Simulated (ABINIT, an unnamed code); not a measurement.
# CaO (Fm-3m): one start, several treatments of the self-energy, part 2 of 2

Aim: compare treatments of exchange, screening and correlation for the gap of CaO (Fm-3m).

ABINIT 10.8.3.22 (patched build); PBE and many-body steps on it, plane waves. Known limits of the many-body steps: not at the basis limit; coarse k mesh.

So far. Step 5 (G0W0, Hybertsen-Louie plasmon pole): Against G0W0 in ABINIT (4×4×4 mesh, 41 bands, screening to 141.5 eV, Godby-Needs plasmon pole), the gap moves by +0.051 eV. Step 6 (G0W0, von der Linden-Horsch plasmon pole): Against G0W0 in ABINIT (4×4×4 mesh, 41 bands, screening to 141.5 eV, Godby-Needs plasmon pole), the gap moves by −0.017 eV.

**7. One-shot COHSEX**

This step: one-shot COHSEX on PBE, plane waves, norm-conserving pseudopotentials.

run.abi

```
acell 3*1.0 Angstrom
rprim 
  -0.000000000000 2.403555696000 2.403555696000
  2.403555696000 -0.000000000000 2.403555696000
  2.403555696000 2.403555696000 -0.000000000000
ntypat 2
znucl 20 8
natom 2
typat 1 2
xred 
  0.000000000000 0.000000000000 0.000000000000
  0.500000000000 0.500000000000 0.500000000000
pp_dirpath "pseudos"
pseudos "Ca.upf, O.upf"
ecut 36
ngkpt 4 4 4
nshiftk 1
shiftk 0 0 0
kptopt 1
chksymbreak 0
istwfk *1
occopt 1
irdwfk 1
optdriver 4
nband 41
gwcalctyp 7
ecutsigx 36
symsigma 1
nkptgw 2
kptgw 
  0.0000000000 0.0000000000 0.0000000000
  0.5000000000 0.5000000000 0.0000000000
bdgw 
  6 12
  7 10
ecuteps 5.2
irdscr 1
indata_prefix "in"
outdata_prefix "out"
tmpdata_prefix "tmp"
```

Launch:

```
$ abinit run.abi > log
```

Numbers of over 12 decimals in the logs are rounded to 6 here.

The log of the run:

```text
.Version 10.8.3.22 of ABINIT. v10.8.2 released Aug 2026.

 Symmetries : space group Fm -3 m (#225); Bravais cF (face-center cubic)
[... echo of the input left out ...]
== DATASET  1 ==================================================================
-   mpi_nproc: 1, omp_nthreads: -1 (-1 if OMP is not activated)

--- !DatasetInfo
iteration_state: {dtset: 1, }
dimensions: {natom: 2, nkpt: 8, mband: 41, nsppol: 1, nspinor: 1, nspden: 1, mpw: 1964, }
cutoff_energies: {ecut:  36.0, pawecutdg:  -1.0, }
[...]
Band     E0 <VxcDFT>   SigX SigC(E0)      Z dSigC/dE  Sig(E)    E-E0       E
[...]
9   8.757 -11.435  -5.853  -5.466   1.000   0.000 -11.319   0.116   8.873
       10  13.145 -16.134  -8.827  -6.185   1.000   0.000 -15.012   1.122  14.267

== END DATASET(S) ==============================================================
================================================================================

 -outvars: echo values of variables after computation  --------
           etotal      0.0000000000E+00
            nband          41
             nkpt           8
          spgroup         225
 [... the other variables as echoed above ...]

 Calculation completed.
```

This step gave:

- quasiparticle gap on the points computed: 6.784 eV
- starting gap on the mesh: 3.662 eV
- k of the valence top: 0, 0, 0
- k of the conduction bottom: 0.5, 0.5, 0
- least direct quasiparticle gap on the computed points: 7.276 eV

Against G0W0 in ABINIT (4×4×4 mesh, 41 bands, screening to 141.5 eV, Godby-Needs plasmon pole), the gap moves by +1.066 eV.

**8. One-shot Hartree-Fock**

This step: one-shot Hartree-Fock on PBE, plane waves, norm-conserving pseudopotentials.

run.abi: that of step 7 with these lines changed.

```diff
@@ -24,4 +24,4 @@
 optdriver 4
-nband 41
-gwcalctyp 7
+nband 12
+gwcalctyp 5
 ecutsigx 36
@@ -35,4 +35,4 @@
   7 10
-ecuteps 5.2
-irdscr 1
+ixc_sigma 40
+fftgw 31
 indata_prefix "in"
```

Launch:

```
$ abinit run.abi > log
```

The log of the run:

```text
.Version 10.8.3.22 of ABINIT. v10.8.2 released Aug 2026.

 Symmetries : space group Fm -3 m (#225); Bravais cF (face-center cubic)
[... echo of the input left out ...]
== DATASET  1 ==================================================================
-   mpi_nproc: 1, omp_nthreads: -1 (-1 if OMP is not activated)

--- !DatasetInfo
iteration_state: {dtset: 1, }
dimensions: {natom: 2, nkpt: 8, mband: 12, nsppol: 1, nspinor: 1, nspden: 1, mpw: 1964, }
cutoff_energies: {ecut:  36.0, pawecutdg:  -1.0, }
[...]
Band     E0 <VxcDFT>   SigX SigC(E0)      Z dSigC/dE  Sig(E)    E-E0       E
[...]
9   8.757 -11.435  -5.853   0.000   1.000   0.000  -5.853   5.582  14.339
       10  13.145 -16.134  -8.827   0.000   1.000   0.000  -8.827   7.307  20.452

== END DATASET(S) ==============================================================
================================================================================

 -outvars: echo values of variables after computation  --------
           etotal      0.0000000000E+00
            nband          12
             nkpt           8
          spgroup         225
 [... the other variables as echoed above ...]

 Calculation completed.
```

Numbers from this step:

```
quasiparticle gap on the points computed              : 14.46 eV
starting gap on the mesh                              : 3.662 eV
k of the valence top                                  : 0, 0, 0
k of the conduction bottom                            : 0.5, 0.5, 0
least direct quasiparticle gap on the computed points : 14.51 eV
```

Against G0W0 in ABINIT (4×4×4 mesh, 41 bands, screening to 141.5 eV, Godby-Needs plasmon pole), the gap moves by +8.741 eV.

**9. Screening, 4×4×4 mesh, 41 bands, screening to 141.5 eV**

This step: RPA screening on PBE, plane waves, norm-conserving pseudopotentials.

run.abi: that of step 8 with these lines changed.

```diff
@@ -23,16 +23,14 @@
 irdwfk 1
-optdriver 4
-nband 12
-gwcalctyp 5
-ecutsigx 36
-symsigma 1
-nkptgw 2
-kptgw 
-  0.0000000000 0.0000000000 0.0000000000
-  0.5000000000 0.5000000000 0.0000000000
-bdgw 
-  6 12
-  7 10
-ixc_sigma 40
-fftgw 31
+optdriver 3
+nband 41
+ecuteps 5.2
+inclvkb 2
+awtr 1
+symchi 1
+gwcalctyp 2
+nfreqre 16
+freqremax 40 eV
+nfreqim 8
+spmeth 1
+nomegasf 120
 indata_prefix "in"
```

Launch:

```
$ abinit run.abi > log
```

The log of the run:

```text
.Version 10.8.3.22 of ABINIT. v10.8.2 released Aug 2026.

 Symmetries : space group Fm -3 m (#225); Bravais cF (face-center cubic)
[... echo of the input left out ...]
== DATASET  1 ==================================================================
-   mpi_nproc: 1, omp_nthreads: -1 (-1 if OMP is not activated)

--- !DatasetInfo
iteration_state: {dtset: 1, }
dimensions: {natom: 2, nkpt: 8, mband: 41, nsppol: 1, nspinor: 1, nspden: 1, mpw: 1964, }
cutoff_energies: {ecut:  36.0, pawecutdg:  -1.0, }
electrons: {nelect:   1.60000000E+01, charge:   0.00000000E+00, occopt:   1.00000000E+00, tsmear:   1.00000000E-02, }

 SCREENING: Calculation of the susceptibility and dielectric matrices

 Based on a program developped by R.W. Godby, V. Olevano, G. Onida, and L. Reining.
 Incorporated in ABINIT by V. Olevano, G.-M. Rignanese, and M. Torrent.
.Using double precision arithmetic ; gwpc =  8

[... cell and pseudopotentials left out ...]
--------------------------------------------------------------------------------

 ==== K-mesh for the wavefunctions ====
 Number of points in the irreducible wedge :     8
[... list of points left out ...]
 Together with 48 symmetry operations and time-reversal symmetry
 yields    64 points in the full Brillouin Zone.

 ==== Q-mesh for the screening function ====
 Number of points in the irreducible wedge :     8
[... list of points left out ...]
 Together with 48 symmetry operations and time-reversal symmetry
 yields    64 points in the full Brillouin Zone.

 setmesh: FFT mesh size selected  =    24x   24x   24
          total number of points  =        13824

 vcoul_init : cutoff-mode = AUXILIARY_FUNCTION
 q-points for optical limit:   1
     1)      0.000010    0.000020    0.000030

- screening: taking advantage of time-reversal symmetry
- Maximum band index for partially occupied states nbvw = 8
- Remaining bands to be divided among processors   nbcw = 33
- Number of bands treated by each node ~33

 Number of electrons calculated from density =   16.0000; Expected =   16.0000
 average of density, n =  0.085375
 r_s =    1.4088
 omega_plasma =   28.1852 [eV]

 calculating chi0 at frequencies [eV] :
  1    0.000000E+00    0.000000E+00
  2    2.666667E+00    0.000000E+00
  3    5.333333E+00    0.000000E+00
[...]
23    0.000000E+00    7.178278E+01
 24    0.000000E+00    1.010709E+02

--------------------------------------------------------------------------------
  q-point number  1        q = ( 0.000000, 0.000000, 0.000000) [r.l.u.]
--------------------------------------------------------------------------------
[... chi0 elements left out ...]
  [... further frequencies ...]

 No. of calculated frequencies >  15, stop printing
 For q-point:  0.000010 0.000020 0.000030
  dielectric constant =   3.6864
  dielectric constant without local fields =   4.0387

  Average fulfillment of the sum rule on Im[epsilon] for q-point    1 :     47.75  [%]
[... wings left out ...]
  q-point number  2        q = ( 0.250000, 0.000000, 0.000000) [r.l.u.]
--------------------------------------------------------------------------------
[... chi0 elements left out ...]
  [... further frequencies ...]

 No. of calculated frequencies >  15, stop printing
  Average fulfillment of the sum rule on Im[epsilon] for q-point    2 :     66.02  [%]

 [... 6 further q-points ...]
```

This step gave:

- ε∞ with local fields, on this mesh, along the program's q direction: 3.686
- the same without local fields: 4.039
- plasma frequency: 28.19 eV
- plane waves in the screening matrix: 113

**10. G0W0, contour deformation**

This step: G0W0 on PBE, plane waves, norm-conserving pseudopotentials.

run.abi: that of step 9 with these lines changed.

```diff
@@ -23,14 +23,16 @@
 irdwfk 1
-optdriver 3
+optdriver 4
 nband 41
+gwcalctyp 2
+ecutsigx 36
+symsigma 1
+nkptgw 2
+kptgw 
+  0.0000000000 0.0000000000 0.0000000000
+  0.5000000000 0.5000000000 0.0000000000
+bdgw 
+  6 12
+  7 10
 ecuteps 5.2
-inclvkb 2
-awtr 1
-symchi 1
-gwcalctyp 2
-nfreqre 16
-freqremax 40 eV
-nfreqim 8
-spmeth 1
-nomegasf 120
+irdscr 1
 indata_prefix "in"
```

Launch:

```
$ abinit run.abi > log
```

The log of the run:

```text
.Version 10.8.3.22 of ABINIT. v10.8.2 released Aug 2026.

 Symmetries : space group Fm -3 m (#225); Bravais cF (face-center cubic)
[... echo of the input left out ...]
== DATASET  1 ==================================================================
-   mpi_nproc: 1, omp_nthreads: -1 (-1 if OMP is not activated)

--- !DatasetInfo
iteration_state: {dtset: 1, }
dimensions: {natom: 2, nkpt: 8, mband: 41, nsppol: 1, nspinor: 1, nspden: 1, mpw: 1964, }
cutoff_energies: {ecut:  36.0, pawecutdg:  -1.0, }
[...]
Band     E0 <VxcDFT>   SigX SigC(E0)      Z dSigC/dE  Sig(E)    E-E0       E
[...]
10  13.145 -16.134  -8.827  -4.122   0.800  -0.250 -13.587   2.547  15.693
       10   0.000   0.000   0.000  -0.001   0.000   0.000  -0.001  -0.001  -0.001

== END DATASET(S) ==============================================================
================================================================================

 -outvars: echo values of variables after computation  --------
           etotal      0.0000000000E+00
            nband          41
             nkpt           8
          spgroup         225
 [... the other variables as echoed above ...]

 Calculation completed.
```

Numbers from this step:

* G0W0 gap on the points computed: 5.700 eV
* starting gap on the mesh: 3.662 eV
* k of the valence top: 0, 0, 0
* k of the conduction bottom: 0.5, 0.5, 0
* least direct G0W0 gap on the computed points: 6.01 eV

Against G0W0 in ABINIT (4×4×4 mesh, 41 bands, screening to 141.5 eV, Godby-Needs plasmon pole), the gap moves by −0.018 eV.

**11. Side by side**

```csv
run,mesh,bands,screening cutoff (eV),DFT gap (eV),gap on the mesh (eV),direct (eV),ε∞ used
"G0W0, Godby-Needs plasmon pole",4×4×4,41,141.5,3.662,5.718,6.046,3.68
"G0W0, Hybertsen-Louie plasmon pole",4×4×4,41,141.5,3.662,5.769,6.049,3.68
"G0W0, von der Linden-Horsch plasmon pole",4×4×4,41,141.5,3.662,5.701,5.978,3.68
one-shot COHSEX,4×4×4,41,141.5,3.662,6.784,7.276,3.68
one-shot Hartree-Fock,4×4×4,-,-,3.662,14.459,14.510,-
"G0W0, contour deformation",4×4×4,41,141.5,3.662,5.700,6.010,3.69
```

**12. Outcome**

* G0W0, Godby-Needs plasmon pole: 5.718 eV
* G0W0, Hybertsen-Louie plasmon pole: 5.769 eV
* G0W0, von der Linden-Horsch plasmon pole: 5.701 eV
* one-shot COHSEX: 6.784 eV
* one-shot Hartree-Fock: 14.459 eV
* G0W0, contour deformation: 5.700 eV
* known limits: not at the basis limit; coarse k mesh

What this shows: G0W0, Hybertsen-Louie plasmon pole: +0.051 eV against G0W0, Godby-Needs plasmon pole. G0W0, von der Linden-Horsch plasmon pole: −0.017 eV against G0W0, Godby-Needs plasmon pole. One-shot COHSEX: +1.066 eV against G0W0, Godby-Needs plasmon pole. One-shot Hartree-Fock: +8.741 eV against G0W0, Godby-Needs plasmon pole. G0W0, contour deformation: −0.018 eV against G0W0, Godby-Needs plasmon pole. Bare exchange alone opens the gap to 14.46 eV; against G0W0, correlation takes back 8.74 eV. Static COHSEX lies above G0W0: it lacks the factor Z and overstates the Coulomb hole of the filled states. Bands and cutoff are finite, so the gap is not at the basis limit. The miss can reach some tenths of an eV and take either sign; the mesh is an error of its own. In the G0W0 runs levels were corrected at 2 k points alone, so a gap called «on the mesh» is the least over those, and an edge elsewhere would be missed. The 4×4×4 mesh is coarse for this cell, which bears on the long-range parts of exchange and screening.

[Paths, hosts, dates, memory and timing lines, banners, echoed tables and standing remarks are left out of the program output.]

[Logs are printed without paths, hosts, clocks, repeated set-up lines and the standing remarks that a program may print on its own settings, such as how far it seeks lower states.]

[Runs of the session that timed out or met a known fault of the program may be left out.]

[Hosts, paths, dates, database ids (printed as entryN), source tags and the programs' standing remarks are cut or masked in the printed files.]

[G0W0 gaps are taken among the corrected bands and points alone; a level outside them can change the order at an edge.]

[Where the unnamed code stands beside ABINIT at settings called matched, ABINIT's density can come from a denser mesh and the files from another edition; pairs whose starting gaps differed by over 0.03 eV were left out, so agreement reads better than it is.]
